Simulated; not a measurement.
# Angle-resolved view of the (001) face of hcp Re (6-atom slab), part 2 of 3

Aim: the bands that angle-resolved photoemission would see on the (001) face of hcp Re (6-atom slab), and the vacuum level. Spin–orbit coupling is left out of the bands unless a step names it.

DFT, PBEsol, plane-wave PAW, scalar-relativistic; PAW set soft_1.

So far, work function, upper face (eV): step 3 (relaxing the atoms) 5.00.

## Step 4: Bands by layer (continued)

A(k,E), total over k along the path and E. Zero: Fermi level.

Ten even steps from '_' (0.0 eV⁻¹) to '@' (13.1 eV⁻¹), each cell a mean:
```
________..::::..........::........::--..__....__........____
..........::--::..::::======--::----::____..______....____..
..__________..----::::::..::::..::--..__........::::--......
..::::____..::======::______::==--::..::------::....::::....
____..::::--::::==++==--::::==++++==::::::::::----....::____
__....----....::--****************++++====--......::::..::__
++++++--::--::::--==##@@@@@@%%++::::::++==::......::::--==++
==::::----::--::------######==----::::::....::::::......::==
--====::::::::--::::++::::::==--::--::____________..::--==--
____..::------..::==::..__....----::..______________....____
......::::::..::--::__________..::----..............::--::..
====----::::----::______________..::..::::....__........::==
======----==--::__________________..::..::::........::--++==
++::....::::--________________________..::::::::::::::----++
::====::::....::__________________________............::::::
..::--++--..__::..________________------..________..------..
________::....__::..____________--..__..----::::--==--::____
__________..______--..________::..__......::====----..______
__________....____..--::....--..__..__..::--------..________
____________..________::--::..__..__....____________________
______________..__..__________..__....______________________
______________..____....____..____..________________________
```
Columns: k along the path (Å⁻¹) from 0 to 3.59; rows upwards: E (eV) from -7.7 to 1.08.

A(k,E), top over k along the path and E. Zero: Fermi level.

Ten even steps from '_' (0.01 eV⁻¹) to '@' (4.84 eV⁻¹), each cell a mean:
```
________..::::..........::........::--..__....__....__..____
..........::--::....::------::::::::::____..______..________
..__________..----..::::..::::....::..__........::::::......
......____..::======::______::----::....::::::::....::::....
____..::::--::::====--::..::--++**==::::..::::::::....::____
__..::----....::--****++++++**##**++++====--::....::::..::__
##****--::::::::--==##@@@@@@##==::::--++==::......::::--==##
--::..::--::::::::::::**####--::::..::::....::::::......::--
::----::..::::--..::==::::::==--..::::____________....::--::
____..::------..::--..______..----..________________....____
__....::::::..::--..__________..::--::..............::--....
==----::::::----::______________......::....______..__..::==
--====----==--..__________________..::..............::--==--
--::....::::::________________________..::::::::::::::::----
::----::......::__________________________............::::::
....--==--..__....________________------..________..----::..
________::..____::..____________--..__..----::::::----..____
__________..______::..________::..__......::--==--::..______
____________..______::::....--..__..__..::::::::::..________
____________..________::--::____..__....____________________
______________..__________________....______________________
________________..__________..______________________________
```
Columns: k along the path (Å⁻¹) from 0 to 3.59; rows upwards: E (eV) from -7.7 to 1.08.

A(k,E), middle over k along the path and E. Zero: Fermi level.

Ten even steps from '0' (0.01 eV⁻¹) to '9' (3.37 eV⁻¹), each cell a mean:
```
000012122111211113411100011211
122223322346664444300101011011
310000234221112144102122433223
353000244520002552234554234443
003434335665456655333344421100
001341124778887655544310122100
122234333599999622254211122211
643444444558996552331133322246
787444344365556535300000023577
002332223531012453100000001310
222233234310000234532111113432
455434443000000023243221231234
554444430000000002323433334465
841123300000000000022234322458
355332220000000000000111112333
235841121000000003431000024342
000142103100000032124422344300
000012111310000310112345443000
000001111132123201024555520000
000000201013431010131000000000
000000110100000100200000000000
000000010011011001100000000000
```
Columns: k along the path (Å⁻¹) from 0 to 3.59; rows upwards: E (eV) from -7.7 to 1.08.

Peaks of A(k,E) at the labelled points: for each region the eleven nearest the zero at most, each over 6 % of that point's highest, and the highest may be left out; weight and spread sum the levels within three half widths or 0.3 eV, so near peaks share levels. Peaks of the spectral function, the first 40 of 74 rows:

| point | weight on | E (eV) | A (1/eV) | weight near the peak | rms spread of levels (eV) |
| --- | --- | --- | --- | --- | --- |
| K | total | -3.48 | 6.395 | 4 | 0.143 |
| K | total | -3.3 | 5.429 | 2 | 0.084 |
| K | total | -2.14 | 10.81 | 4 | 0.063 |
| K | total | -2.04 | 10.93 | 4 | 0.063 |
| K | total | -1.54 | 15.65 | 4 | 0.015 |
| K | total | -0.08 | 7.908 | 2 | 0.012 |
| K | total | 0.7 | 4.133 | 1 | 0 |
| K | top | -4.16 | 2.835 | 1.381 | 0.162 |
| K | top | -3.64 | 4.228 | 1.296 | 0.078 |
| K | top | -2.14 | 2.64 | 0.95 | 0.063 |
| K | top | -2.04 | 2.718 | 0.95 | 0.063 |
| K | top | -1.54 | 7.531 | 1.949 | 0.015 |
| K | top | -0.08 | 1.902 | 0.479 | 0.011 |
| K | top | 0.7 | 1.319 | 0.319 | 0 |
| K | middle | -4.44 | 3.946 | 1.943 | 0.169 |
| K | middle | -4.16 | 4.7 | 2.235 | 0.158 |
| K | middle | -3.46 | 2.009 | 1.085 | 0.107 |
| K | middle | -3.3 | 3.075 | 1.004 | 0.078 |
| K | middle | -2.14 | 5.531 | 2.098 | 0.063 |
| K | middle | -2.04 | 5.495 | 2.098 | 0.063 |
| K | middle | -1.56 | 0.62 | 0.102 | 0.015 |
| K | middle | -0.08 | 4.105 | 1.042 | 0.011 |
| K | middle | 0.7 | 1.495 | 0.361 | 0 |
| Γ | total | -6.62 | 8.068 | 3 | 0.125 |
| Γ | total | -2.36 | 4.94 | 2 | 0.13 |
| Γ | total | -2.1 | 5.882 | 4 | 0.228 |
| Γ | total | -1.7 | 20.59 | 10 | 0.145 |
| Γ | total | -1.46 | 16.41 | 9 | 0.166 |
| Γ | total | -1.1 | 11.59 | 5 | 0.137 |
| Γ | total | -0.86 | 9.534 | 4 | 0.119 |
| Γ | total | 0.3 | 4.838 | 3 | 0.139 |
| Γ | total | 0.6 | 8.843 | 3 | 0.105 |
| Γ | total | 0.8 | 5.323 | 3 | 0.105 |
| Γ | top | -6.62 | 2.973 | 1.032 | 0.118 |
| Γ | top | -2.36 | 1.358 | 0.43 | 0.125 |
| Γ | top | -2.08 | 1.296 | 1.24 | 0.228 |
| Γ | top | -1.7 | 6.845 | 3.723 | 0.149 |
| Γ | top | -1.48 | 6.535 | 3.212 | 0.157 |
| Γ | top | -1.1 | 4.156 | 1.48 | 0.125 |
| Γ | top | -0.86 | 2.23 | 1.18 | 0.113 |

The DOS has structure finer than the step of the table below, so its rows give means over 0.5 eV, whole bins alone (the curve runs from -11.4 to 0.825 eV). Peaks (eV: height): total -5.28: 7.07, -3.77: 6.88, -3.08: 6.92, -1.27: 11.2; Re 5d -5.17: 5.81, -3.77: 6.43, -3.08: 6.16, -1.38: 10.2; Re 6s -8.07: 0.607, -7.47: 0.903, -6.08: 1.54, -0.88: 0.628; Re 6p* -3.08: 0.230, -0.88: 0.427, -0.28: 0.504.

* holds the states left over by the projection beside any projected weight of its own. The DOS by E, zero at the Fermi level; means over each step; values in states/eV/cell:

| E (eV) | total | Re 5d | Re 6s | Re 6p* |
| --- | --- | --- | --- | --- |
| -10.5 | 0 | 0 | 0 | 0 |
| -10.0 | 0.00200 | 0 | 0.00199 | 1.3e-5 |
| -9.5 | 0.117 | 2.6e-4 | 0.116 | 0.00108 |
| -9.0 | 0.251 | 0.00252 | 0.244 | 0.00415 |
| -8.5 | 0.375 | 0.00809 | 0.358 | 0.00850 |
| -8.0 | 0.491 | 0.0236 | 0.453 | 0.0138 |
| -7.5 | 0.750 | 0.0698 | 0.656 | 0.0237 |
| -7.0 | 0.919 | 0.167 | 0.723 | 0.0297 |
| -6.5 | 2.39 | 1.22 | 1.13 | 0.0469 |
| -6.0 | 4.22 | 2.83 | 1.33 | 0.0695 |
| -5.5 | 5.71 | 4.48 | 1.14 | 0.0897 |
| -5.0 | 5.84 | 4.93 | 0.809 | 0.102 |
| -4.5 | 4.56 | 4.08 | 0.377 | 0.101 |
| -4.0 | 5.68 | 5.27 | 0.277 | 0.138 |
| -3.5 | 6.09 | 5.53 | 0.388 | 0.171 |
| -3.0 | 5.34 | 4.78 | 0.396 | 0.166 |
| -2.5 | 4.96 | 4.53 | 0.305 | 0.124 |
| -2.0 | 7.15 | 6.55 | 0.388 | 0.208 |
| -1.5 | 9.06 | 8.34 | 0.439 | 0.282 |
| -1.0 | 9.72 | 8.71 | 0.610 | 0.403 |
| -0.5 | 7.38 | 6.49 | 0.487 | 0.395 |
| 0.0 | 4.76 | 4.03 | 0.339 | 0.392 |
| 0.5 | 4.27 | 3.66 | 0.266 | 0.341 |

This run's widths, added to any smearing of the DOS itself: Gaussian 0.45 eV, Lorentzian 0.2 eV plus 0.08 an eV of depth. Intensity against binding energy, zero at the Fermi level; values in % of the maximum within 13 eV:

| binding energy (eV) | 21.2 eV | 150 eV | 1486.7 eV | 5414.7 eV |
| --- | --- | --- | --- | --- |
| -1.0 | 3.23 | 3.23 | 3.26 | 3.29 |
| -0.5 | 6.96 | 6.95 | 7.04 | 7.09 |
| 0.0 | 35.9 | 35.7 | 36.3 | 36.5 |
| 0.5 | 75.5 | 75.1 | 76.1 | 76.5 |
| 1.0 | 96.4 | 96.3 | 96.6 | 96.7 |
| 1.5 | 92.4 | 92.0 | 92.4 | 92.3 |
| 2.0 | 74.2 | 73.0 | 74.8 | 74.9 |
| 2.5 | 59.1 | 58.3 | 59.8 | 60.0 |
| 3.0 | 56.7 | 56.0 | 57.5 | 57.8 |
| 3.5 | 60.7 | 59.8 | 61.5 | 61.8 |
| 4.0 | 57.4 | 56.6 | 58.3 | 58.6 |
| 4.5 | 50.3 | 50.4 | 51.2 | 51.8 |
| 5.0 | 49.5 | 50.8 | 50.9 | 52.1 |
| 5.5 | 43.8 | 46.4 | 45.6 | 47.4 |
| 6.0 | 30.7 | 34.1 | 32.6 | 34.7 |
| 6.5 | 17.4 | 20.9 | 19.0 | 21.0 |
| 7.0 | 8.18 | 11.2 | 9.41 | 11.0 |
| 7.5 | 4.40 | 6.94 | 5.35 | 6.61 |
| 8.0 | 2.76 | 4.78 | 3.50 | 4.48 |
| 8.5 | 1.91 | 3.47 | 2.47 | 3.24 |
| 9.0 | 1.40 | 2.51 | 1.80 | 2.35 |
| 9.5 | 1.08 | 1.75 | 1.33 | 1.66 |
| 10.0 | 0.868 | 1.21 | 1.00 | 1.18 |
| 10.5 | 0.717 | 0.911 | 0.797 | 0.898 |
| 11.0 | 0.606 | 0.733 | 0.660 | 0.728 |

Maxima picked by a test of local sharpness, so broad peaks and shoulders can be missing; peaks within 0.45 eV of a curve's cut are left out. Valence peaks, by row:

| photon energy (eV) | binding energy (eV) | height (% of the maximum within 13 eV) | main shell | its share (%) |
| --- | --- | --- | --- | --- |
| 21.2 | 5 | 49.56 | Re 5d | 99.76 |
| 21.2 | 3.6 | 60.92 | Re 5d | 99.83 |
| 21.2 | 1.2 | 100 | Re 5d | 99.8 |
| 150 | 5.1 | 50.99 | Re 5d | 91.62 |
| 150 | 3.6 | 59.92 | Re 5d | 96.19 |
| 150 | 1.2 | 100 | Re 5d | 96.64 |
| 1487 | 5.05 | 50.98 | Re 5d | 97.28 |
| 1487 | 3.6 | 61.78 | Re 5d | 98.76 |
| 1487 | 1.2 | 100 | Re 5d | 98.87 |
| 5415 | 5.1 | 52.23 | Re 5d | 93.65 |
| 5415 | 3.6 | 62.06 | Re 5d | 97.17 |
| 5415 | 1.2 | 100 | Re 5d | 97.44 |

The planar mean, electrostatic potential oscillates, so the rows of the table below give means over windows of 2.24 Å about each position, cut where the curve ends. Its maxima inside the range that stand out by 2 % of the span (Å: eV): 8.1: -3.59, 10.3: -1.60, 12.6: -1.88, 14.8: -1.60, 17.0: -3.59. Its minima: 7.1: -25.0, 9.2: -25.2, 11.5: -25.2, 13.7: -25.2, 15.9: -25.2, 18.0: -25.0.

From the Fermi level. Table of planar mean, electrostatic potential by z; means over each step:

z (Å), planar mean, electrostatic potential (eV) and a bar from the least value:
```
     1.12        5.0 ##############################
     3.36        5.0 ##############################
     5.60       -0.1 ######################
     7.84      -15.2 
    10.08      -13.2 ###
    12.32      -13.7 ###
    14.56      -13.2 ###
    16.80      -15.4 
    19.04       -6.5 #############
    21.28        4.9 ##############################
    23.52        5.0 ##############################
```

Shapes are the site's partial DOS without matrix elements, which overweights lines from ligand s bands. Table of intensity, Re L-beta5 by emission energy less the core level's binding energy, zero at the Fermi level; read off at these points:

| emission energy less the core level's binding energy (eV) | intensity, Re L-beta5 (% of the unpolarised maximum) |
| --- | --- |
| -11.00 | 14.4 |
| -10.50 | 16.4 |
| -10.00 | 18.7 |
| -9.50 | 21.5 |
| -9.00 | 25.0 |
| -8.50 | 29.1 |
| -8.00 | 34.2 |
| -7.50 | 40.1 |
| -7.00 | 47.0 |
| -6.50 | 54.6 |
| -6.00 | 62.6 |
| -5.50 | 70.5 |
| -5.00 | 77.9 |
| -4.50 | 84.5 |
| -4.00 | 90.1 |
| -3.50 | 94.6 |
| -3.00 | 97.9 |
| -2.50 | 99.7 |
| -2.28 | 100.0 |
| -2.00 | 99.7 |
| -1.50 | 97.3 |
| -1.00 | 92.1 |
| -0.50 | 84.3 |
| 0.00 | 74.5 |
| 0.50 | 64.1 |
| 1.00 | 54.1 |

Sums over each group's atoms; left-over states aren't shared out by site. Site centres, by row:

| group | element | shell | occupied states | centre of occupied part (eV) | centre up to the window's top (eV) |
| --- | --- | --- | --- | --- | --- |
| layer 1 | Re | 6s | 0.9528 | -4.274 | -3.955 |
| layer 1 | Re | 5d | 5.893 | -2.499 | -2.241 |
| layer 2 | Re | 6s | 0.8626 | -5.506 | -5.348 |
| layer 2 | Re | 5d | 5.866 | -3.063 | -2.833 |
| layer 3 | Re | 6s | 0.8914 | -5.243 | -5.109 |
| layer 3 | Re | 5d | 5.877 | -2.87 | -2.584 |
| middle | Re | 6s | 0.8914 | -5.243 | -5.109 |
| middle | Re | 5d | 5.877 | -2.87 | -2.584 |
| other layers | Re | 6s | 1.815 | -4.859 | -4.602 |
| other layers | Re | 5d | 11.76 | -2.78 | -2.533 |

The spectra weight each projected shell by its atomic cross section (Dirac–Hartree–Slater) and angular factor, for unpolarised light with the analyser at 45° from the beam. Broadening, on top of any smearing of the DOS itself: a Gaussian of 0.45 eV and a Lorentzian of 0.2 eV plus 0.08 times the binding energy (full widths), Fermi edge at 77 K. Each atom is damped by exp[−depth/(λ cos θ)], θ = 0° from the normal, λ from the universal curve. Curves are cut 10 eV under the photon energy, above any shell that the free atom's threshold puts out of reach, or at the lower edge of the window: 11.2 eV at 21.2 eV, 11.4 eV at 150 eV, 11.4 eV at 1486.7 eV and 11.4 eV at 5414.7 eV. A star in tables and legends marks shells that hold the states left over by the projection (2.1 % of the filled ones), a stand-in for orbitals that the files don't project on. Dipole terms alone, which is rough above 3 keV; no background, satellites or final-state effects.

How the area divides among the shells (%):

| shell | 21.2 eV | 150 eV | 1486.7 eV | 5414.7 eV |
| --- | --- | --- | --- | --- |
| Re 6s | 0.1 | 6.3 | 2.1 | 4.9 |
| Re 5d | 99.7 | 93.1 | 97.7 | 94.7 |

Regions along c: top from 14.8 to 22.1 Å, middle from 10.3 to 14.8 Å.

States with weight above 0.08 nearest the zero at K of the zone, within the window kept, -7.9 to 1.1 eV (levels that the program groups as degenerate share a row):

| E (eV) | weight, total | weight, top | weight, middle |
| --- | --- | --- | --- |
| -3.46 | 1.00 | 0.34 | 0.33 |
| -3.30 | 1.00 | 0.16 | 0.68 |
| -2.15 | 2.00 | 0.47 | 1.06 |
| -2.03 | 2.00 | 0.48 | 1.04 |
| -1.58 | 1.00 | 0.47 | 0.05 |
| -1.55 | 1.00 | 0.48 | 0.04 |
| -1.54 | 2.00 | 1.00 | 0.01 |
| -0.09 | 1.00 | 0.15 | 0.71 |
| -0.06 | 1.00 | 0.33 | 0.33 |
| 0.71 | 1.00 | 0.32 | 0.36 |

States with weight above 0.08 nearest the zero at Γ of the zone, within the window kept, -7.9 to 1.1 eV (levels that the program groups as degenerate share a row):

| E (eV) | weight, total | weight, top | weight, middle |
| --- | --- | --- | --- |
| -1.69 | 2.00 | 0.29 | 1.42 |
| -1.50 | 1.00 | 0.49 | 0.02 |
| -1.49 | 1.00 | 0.41 | 0.17 |
| -1.43 | 2.00 | 0.76 | 0.49 |
| -1.20 | 1.00 | 0.30 | 0.40 |
| -1.10 | 2.00 | 0.77 | 0.47 |
| -0.86 | 2.00 | 0.41 | 1.17 |
| 0.30 | 1.00 | 0.46 | 0.07 |
| 0.59 | 2.00 | 0.50 | 0.99 |
| 0.81 | 1.00 | 0.39 | 0.22 |

States with weight above 0.08 nearest the zero at M of the zone, within the window kept, -7.9 to 1.1 eV (levels that the program groups as degenerate share a row):

| E (eV) | weight, total | weight, top | weight, middle |
| --- | --- | --- | --- |
| -3.73 | 1.00 | 0.22 | 0.57 |
| -3.03 | 1.00 | 0.40 | 0.21 |
| -1.85 | 1.00 | 0.38 | 0.25 |
| -1.75 | 1.00 | 0.28 | 0.44 |
| -1.32 | 1.00 | 0.45 | 0.10 |
| -0.78 | 1.00 | 0.40 | 0.20 |
| -0.59 | 1.00 | 0.21 | 0.57 |
| -0.25 | 1.00 | 0.26 | 0.48 |
| -0.13 | 1.00 | 0.34 | 0.33 |
| 0.34 | 1.00 | 0.33 | 0.34 |

The largest force component on a free atom is 0.027 eV/Å, so the atoms are at rest for these settings too. At the Fermi level the DOS is 4.18 states/eV a cell, and on the broadened curves Re 5d holds 85 % of the total there.

Cost of the run (SCF, states at listed k-points and DOS, PBEsol, Re, 6 atoms, k-mesh 18×18×1, cutoff 420 eV): 56 s of wall time on 4 threads of Intel Xeon at 2.50GHz (Skylake/Cascade Lake), shared host.

[end of part 2 of 3]

[Logs are printed without paths, hosts, clocks, repeated set-up lines and the standing remarks that a program may print on its own settings, such as how far it seeks lower states.]

[Hosts, paths, dates, database ids (printed as entryN), source tags and the programs' standing remarks are cut or masked in the printed files.]

[Maps of the electrostatic potential energy from the program leave out the sawtooth potential of an applied field or a dipole correction, so their vacuum need not be flat; work functions include it.]
